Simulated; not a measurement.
# Br_O (+1) in a 54-atom cell of SrO (Fm-3m), part 2 of 2

Aim: the structure, spin and electronic states of Br_O in SrO (Fm-3m) with charge +1. The model is a cell of 54 host atoms with 1 O taken out and 1 Br put in.

Plane-wave PAW DFT, r2SCAN; relaxation and single points of a defect supercell at fixed charge in a uniform background.

So far: Starting point; Relaxation, r2SCAN.

## (3) Single point on the relaxed structure

Level of this step: plane-wave PAW DFT, r2SCAN; single point of a charged defect supercell on the structure relaxed with r2SCAN; PAW set soft_1.

Defect states can disperse in a cell of this size, so the energy is taken again at a 2×2×2 shifted mesh, on the relaxed structure. This run also reports how far each state near the gap is spread.

The sampling is now a 2×2×2 shifted mesh.

File qp1.point/input.yaml:

```yaml
crystal:
  checkpoint: "../qp1.relax.run"
  host: checkpoint
total_charge: 1
basis:
  ecutwfc: 500
  xc_grid: 2
hamiltonian:
  xc: r2scan
  pseudopotentials: { kind: paw, paw: { folder: soft_1 } }
kpoints:
  mp_grid: { grid: [2, 2, 2], shift: [0.5, 0.5, 0.5] }
scf:
  occupations: { method: fermi_dirac, width: 0.01 }
  max_iter: 80
output:
  forces: true
  eigenvalues: true
  charged_corrections:
    epsilon: 3.86
    static_epsilon: 21.43
    defect_position: [0.666667, 0.666667, 0.333333]
  eigenstates: { localisation: true }
  populations: true
  band_densities: [{ bands: [v1, v1] }, { bands: [c1, c1] }]
  write_density: true
  write_potential: true
  volumetric_format: npy
checkpoint:
  read: "../qp1.relax.run"
  write: "../qp1.point.run"
  compress: false
  write_wavefunctions: false
  write_every: 100000
```

Launch:

```bash
$ dft run input.yaml --threads 4 --pin off --max-ram 15073MiB --backend cpu --events-out ev --progress --plain --runs-dir out
```

Numbers of over 12 decimals in the logs are rounded to 6 here.

What it wrote:

```text
[...]
Warning: the atoms were moved onto the symmetric positions of the space group found under crystal.symmetry.tolerance 1.0e-5 (fractional; [...]
Warning: checkpoint.read: the run can stay near the saved state's solution: 50 site(s) moved relative to the saved geometry (max |Δs| = 6.705e-6 fractional); [...]
crystal.checkpoint: the structure is that of <dir>, a `relax` run, at its step 5: its result, under r2scan at a charge of 1 e; 54 atoms read, 0 with a starting moment; crystal.structure_sha256 for this input is
[...]
Crystal: 54 atoms, lattice volume = 927.516 Å³
Basis set: ecut = 500 eV, 23505 PW (Γ), exchange–correlation on 160×160×160 points (8 copies of the dense FFT grid, shifted against one another)
Bands: 270, of which v1, the nominal top of the filled ones, is band 216 counted from 1 (215 counted from 0)
Symmetry: 2 space group operations
[...]
k-points: 3 of 8 (time reversal used)
[...]
SCF iter   1: F=—  HF=-113664.431895 eV  |F-HF|=—  |Δ(HF+E_count)|=         —  Δρ=5.75e-4  dr2=3.28e-3  dr2_τ=1.75e-4  ethr=3.95e-7  ⟨swp⟩=11.3  Hψ=8342  notcnv=0  defer=14
eigensolver tolerance schedule calibrated: the retry pair's looser diagonalisation under-reported the residual by θ = 0.48 (0.12/decade); [...]
[...]
SCF iter   2: F=—  HF=-113664.431246 eV  |F-HF|=—  |Δ(HF+E_count)|=   6.49e-4  Δρ=2.85e-4  dr2=3.53e-4  dr2_τ=1.33e-4  ethr=3.95e-7  ⟨swp⟩=2.0  Hψ=1495  notcnv=0  defer=19
[...]
SCF iter   6: F=-113664.432936 eV  HF=-113664.432936 eV  |F-HF|=1.36e-8  |Δ(HF+E_count)|=   1.19e-7  Δρ=2.50e-6  dr2=4.07e-8  dr2_τ=8.16e-9  ethr=1.52e-11  ⟨swp⟩=15.7  Hψ=7352  notcnv=0
SCF 1 converged in 6 iterations: F = -113664.432936 eV  dr2 = 4.07e-8
[...]
SCF converged after 6 iterations
Free energy (F): -113664.432936 eV
[...]
Internal energy: -113664.432936 eV  (E = F + TS)
E sigma→0 (E₀):  -113664.432936 eV
Fermi energy:    9.669459 eV
[...]
--- Forces (eV/Å), atoms counted from 1 ---
  atom   1  Sr    -0.00864527    -0.00870891     0.00009909
  atom   2  O     -0.00225291    -0.00263803    -0.00126500
  [... 7 atoms left out ...]
  atom  10  O     -0.00372328     0.00360714     0.00009537
  [... 3 atoms left out ...]
  atom  14  O     -0.00382368    -0.00015569     0.00400006
  [... 1 atom left out ...]
  atom  16  O      0.00071339     0.00472835     0.00502260
  [... 10 atoms left out ...]
  atom  27  Sr    -0.00187029    -0.00183683     0.00857640
  [... 3 atoms left out ...]
  atom  31  Sr    -0.00181111     0.00818902    -0.00181111
  [... 1 atom left out ...]
  atom  33  Sr    -0.00831898     0.00213260     0.00225163
  [... 9 atoms left out ...]
  atom  43  Sr     0.00857640    -0.00183683    -0.00187029
  [... 1 atom left out ...]
  atom  45  Sr     0.00213481    -0.00847043     0.00213481
  [... 3 atoms left out ...]
  atom  49  Sr     0.00225163     0.00213260    -0.00831898
  [... 2 atoms left out ...]
  atom  52  Br    -0.00002194    -0.00026363    -0.00002194
  [... 2 atoms left out ...]
  max |Σ_I F_I| component: 6.36e-3 eV/Å
--- Charged-cell corrections in eV (Makov–Payne, q = +1.000 e, ε = 3.860 of the electrons, 21.430 with the ions) ---
[...]
E_corr1          = +0.552417  (monopole, q²α_M/2εL)
  F Makov-Payne    = n/a  (the rows are of the electrons' constant alone; dft place-levels tells what screens the charge)
[...]
--- Band table (eV) ---
[...]
[... further k-points left out ...]
--- Löwdin populations: 54 sites ---
  site symbol       q [e]
     0     Sr      8.3294
     1      O      7.3812
  [... 7 atoms left out ...]
     9      O      7.3709
  [... 3 atoms left out ...]
    13      O      7.3709
  [... 1 atom left out ...]
    15      O      7.3708
  [... 10 atoms left out ...]
    26     Sr      8.3292
  [... 3 atoms left out ...]
    30     Sr      8.3292
  [... 1 atom left out ...]
    32     Sr      8.3292
  [... 9 atoms left out ...]
    42     Sr      8.3292
  [... 1 atom left out ...]
    44     Sr      8.3292
  [... 3 atoms left out ...]
    48     Sr      8.3292
  [... 2 atoms left out ...]
    51     Br      7.6263
  [... 2 atoms left out ...]
  spilling = 0.017954 (of n_electrons = 432.000000)
--- Band densities, each state counted as filled ---
  window                                       electrons  max residual (eV)  cut levels
  bands: [v1, v1]                               2.000000             1.2e-9           1
  bands: [c1, c1]                               2.000000             1.4e-4           1
```

The job ended after 81 s (4 threads of Arm Neoverse V2, shared host; peak memory 4.4 GiB).

Under r2SCAN at a 2×2×2 shifted mesh the largest force component on this structure is 0.01 eV/Å.

From eigenstates.tsv, first k-point; energies on the run's zero. The participation number counts the atoms that a state is spread over, of 54; bands count from 0.

```
spin  band  energy (eV)  occupation  participation  largest share on  share
both   210        7.570        2.00           20.4               O26   0.07
both   211        7.585        2.00           19.1                O4   0.08
both   212        7.587        2.00           19.5               O26   0.09
both   213        7.587        2.00           19.5               O32   0.09
both   214        7.664        2.00           19.9               O18   0.07
both   215        7.664        2.00           19.9               O28   0.07
both   216       11.890        0.00           48.8              Sr31   0.03
both   217       11.890        0.00           48.8              Sr27   0.03
both   218       11.978        0.00           46.4              Br52   0.04
both   219       12.346        0.00           47.6              Br52   0.03
both   220       12.346        0.00           47.6              Br52   0.03
```

Under r2SCAN at the first k-point of a 2×2×2 shifted mesh, the highest filled state is spread over 20 of 54 atoms, and the lowest empty one, 4.23 eV above it, is spread over 49 of 54 atoms.

Löwdin populations of the atoms near the centre, and their excess over far atoms of the same element, which can also hold differences between inequivalent host sites (the log counts sites from 0):

```
atom  distance from the centre (Å)  electrons  excess
Br52                          0.01      7.626       -
Sr43                          2.83      8.329   0.000
Sr45                          2.83      8.329   0.000
Sr49                          2.83      8.329   0.000
Sr27                          2.84      8.329   0.000
Sr31                          2.84      8.329   0.000
Sr33                          2.84      8.329   0.000
 O10                          3.64      7.371  -0.005
```

Smooth density of the highest filled band in the ac plane at fractional y = 0.667, through the centre, with atoms of O and Br within 0.45 Å of it.

Values in units of 1e-2 Å⁻³, 13 rows by 16 columns, each cell a mean:
```
2.0 0.5 0.1 0.0 0.2 4.3 3.5 0.3 0.0 0.0 1.0 3.2 0.4 0.0 0.0 0.6
0.1 0.1 0.0 0.0 0.0 0.2 0.5 0.2 0.0 0.0 0.0 0.3 0.2 0.0 0.0 0.0
0.0 0.0 0.0 0.1 0.1 0.1 0.0 0.0 0.1 0.2 0.1 0.0 0.0 0.1 0.3 0.3
1.2 0.1 0.0 0.1 0.9 1.5 0.2 0.0 0.1 1.2 2.8 0.1 0.0 0.1 0.9 5.2
8.0 1.4 0.1 0.0 0.7 3.4 1.1 0.1 0.0 0.2 2.5 3.2 0.3 0.0 0.2 2.7
0.9 0.9 0.2 0.0 0.0 0.2 0.3 0.1 0.0 0.0 0.1 0.7 0.3 0.0 0.0 0.1
0.0 0.1 0.0 0.1 0.1 0.0 0.0 0.0 0.0 0.0 0.0 0.0 0.0 0.0 0.1 0.1
0.1 0.0 0.0 0.3 1.3 0.5 0.0 0.0 0.0 0.0 0.0 0.0 0.0 0.0 0.5 1.4
3.4 0.5 0.0 0.1 1.6 4.2 1.2 0.1 0.0 0.0 0.0 0.0 0.0 0.0 0.2 3.0
1.5 0.9 0.1 0.0 0.0 0.9 1.5 0.2 0.0 0.0 0.0 0.0 0.0 0.0 0.0 0.1
0.0 0.1 0.0 0.0 0.0 0.0 0.1 0.1 0.0 0.0 0.0 0.0 0.0 0.0 0.0 0.0
0.1 0.0 0.0 0.3 0.9 0.3 0.0 0.0 0.1 0.5 0.4 0.0 0.0 0.0 0.1 0.3
2.2 0.2 0.0 0.3 3.9 6.5 0.7 0.0 0.1 1.0 4.1 0.6 0.0 0.0 0.2 2.2
```
Columns run along a (10.9 Å), rows up along c (10.9 Å). Atoms in or near the plane, at fractional coordinates: O at (0.00, 0.00), O at (0.00, 0.33), O at (0.00, 0.67), O at (0.33, 0.00), O at (0.33, 0.33), O at (0.33, 0.67), O at (0.67, 0.00), Br at (0.67, 0.33), O at (0.67, 0.67).

Smooth density of the lowest empty band in the ac plane at fractional y = 0.667, through the centre, with atoms of O and Br within 0.45 Å of it.

Ten steps, logarithmic in the rise over the least value, from '_' (0.23 × 1e-3 Å⁻³) to '@' (3.98 × 1e-3 Å⁻³), each cell a mean:
```
##**++**##%%%%##****##**++++##%%%%%%**##%%%%++++**%%%%%%##**##
++++**##%%%%@@%%##**++==--++##%%@@@@%%####**++++##%%@@@@%%##**
##**####%%@@@@@@%%####******##%%@@@@@@%%%%##****##%%@@@@@@@@%%
%%%%%%%%@@@@@@@@@@%%%%%%%%%%%%%%%%@@@@@@@@%%%%%%%%%%%%@@@@@@%%
%%%%@@@@@@@@%%%%%%####%%@@@@@@@@%%####%%%%%%@@@@@@%%%%########
**##%%@@@@@@%%##******##%%@@@@@@%%**++**####%%@@@@@@%%##++++++
**++##%%%%%%##**++++******%%@@@@%%**==++########%%%%%%**++====
%%**++**%%%%##**++##%%##++**##%%%%**++**%%%%****##%%%%##++++##
##++--++##%%%%##****##**--==##%%%%##**++%%%%**++**%%%%%%**++**
++++==++##@@@@@@%%**++--__==##%%@@@@%%**++++==++**%%@@@@%%##++
********##@@@@@@@@%%##******##%%@@@@@@%%##**++**##%%@@@@@@%%##
%%%%%%%%%%%%@@@@@@%%%%%%%%%%%%@@@@@@@@@@@@%%%%%%%%%%%%@@@@@@%%
%%%%@@@@@@%%%%%%%%####%%@@@@@@@@@@@@@@@@@@@@@@@@%%%%%%%%%%####
**##%%@@@@%%##**++++++##%%@@@@@@@@@@%%%%@@%%%%@@@@%%##**++++**
****##%%@@%%##**++++**++**%%@@@@@@@@%%######%%%%@@%%%%**==++**
@@%%####%%@@%%##**%%@@%%++**%%@@@@@@%%**==++##%%@@@@%%##++**%%
%%##****%%@@@@%%####%%%%**==##%%@@@@%%##**++**%%@@@@@@%%##++##
++==++**##@@@@@@%%****++====**%%@@@@%%%%%%%%%%%%@@@@@@@@%%##++
******####%%@@@@@@%%##******##%%%%@@@@@@@@@@@@@@@@@@@@@@@@%%##
%%%%%%%%%%%%%%@@%%%%%%%%%%%%%%%%%%%%%%%%@@@@@@@@@@@@@@@@@@@@%%
%%%%@@@@@@%%%%########%%@@@@@@@@%%######%%%%@@@@@@@@%%%%######
**##@@@@@@%%##**++++**##%%@@@@@@%%**++==++**%%@@@@@@%%##++====
****##%%@@%%##++--++**++**%%%%@@%%**++++##**++##%%@@%%**--__++
%%##++##%%%%##++==##%%##++**##%%%%**++##@@@@**++##%%%%##++++##
```
Columns run along a (10.9 Å), rows up along c (10.9 Å). Atoms in or near the plane, at fractional coordinates: O at (0.00, 0.00), O at (0.00, 0.33), O at (0.00, 0.67), O at (0.33, 0.00), O at (0.33, 0.33), O at (0.33, 0.67), O at (0.67, 0.00), Br at (0.67, 0.33), O at (0.67, 0.67).

Valence density in the ac plane at fractional y = 0.667, through the centre, with atoms of O and Br within 0.45 Å of it. It is the smooth field of the valence electrons, not physical close to the nuclei.

Ten steps, logarithmic in the rise over the least value, from '0' (0.0 e/Å³) to '9' (6.9 e/Å³), each cell a mean:
```
9863100147997420013689852000258
6653100013565420001356642100024
2332100001233210000012321000001
0010000000001100000000010000000
0000000111100000011110000001111
3100001344321000124442100012344
7420002467753100135776410002478
9852001369986310025899741001479
9863100147997420013689852000258
6653100013565420001356642100124
2332100001223210000012321000001
0010000000000000000000000000000
0000000111000000123221000001111
3100001344320000235554210002344
7521002468763100245655531002478
9852001369986310135524652101479
9863100147997410024554554100258
6653100013565420002455654200024
2332100001223210000123443100001
0010000000001100000001111000000
0000000111100000011110000001111
3100001344321000124442100002344
7521002467753100135786410002478
9852001369986310025899741001479
```
Columns run along a (10.9 Å), rows up along c (10.9 Å). Atoms in or near the plane, at fractional coordinates: O at (0.00, 0.00), O at (0.00, 0.33), O at (0.00, 0.67), O at (0.33, 0.00), O at (0.33, 0.33), O at (0.33, 0.67), O at (0.67, 0.00), Br at (0.67, 0.33), O at (0.67, 0.67).

From the caveats of place-levels on the r2SCAN run of this state at a 2×2×2 shifted mesh, each cut to its opening words:

- charge +1: how wide its charge is, is not read beside other atoms or cores, and a band state would take no correction
- charge +1: its alignment with the host at atomic sites is doubtful: the cell is too small to show whether the defect's potential has decayed: take a larger one

## (4) Outcome

```
charge                                                                 : +1
total moment                                                           : none, the run has no spin polarisation
energy gained in the first finished relaxation of this state as set up : 4.18 eV, from the randomly displaced start
largest displacement from the ideal sites                              : 0.25 Å
neighbours of Br52                                                     : Sr 2.83, Sr 2.83, Sr 2.83, Sr 2.83, Sr 2.83, Sr 2.83 Å
move of Br52 off its site                                              : 0.00 Å
highest filled state at the first k-point                              : spread over 20 of 54 atoms
lowest empty state at the first k-point                                : 4.23 eV above it, spread over 49 of 54 atoms
```

In words: At charge +1 the cell relaxes by 4.18 eV from its start (a figure that depends in part on that start) in its first finished relaxation; after the last one (r2SCAN) atoms stand up to 0.25 Å from the ideal sites; at the first k-point the highest filled state is spread over 20 of 54 atoms and the lowest empty one lies 4.23 eV above it. place-levels (r2SCAN) holds charge +1 at 0 μB, and puts (+1/0) at 3.84 eV (with band filling) above the valence top, with a gap of 3.80 eV. The energy fell by 4.177 eV from the randomly displaced start; against the sites as typed, Sr33 ends farthest off, by 0.25 Å, once the mean shift is taken out. Against a neutral run at the same places, place-levels reads the difference in charge as wide (3.93 Å where it is widest against the cell, wide from 1.55 Å); the carrier so read can be that of either run. Keep in mind: r2SCAN makes the gap too small and tends to spread out bound carriers.

[Logs are printed without paths, hosts, clocks, repeated set-up lines and the standing remarks that a program may print on its own settings, such as how far it seeks lower states.]

[Hosts, paths, dates, database ids (printed as entryN), source tags and the programs' standing remarks are cut or masked in the printed files.]

[A defect's name tells the site on which it was built; relaxed atoms can leave that site.]

[For some hosts the program warned that the k-mesh of the response run may be too coarse for force constants and the static dielectric constant; such warnings are not shown here.]
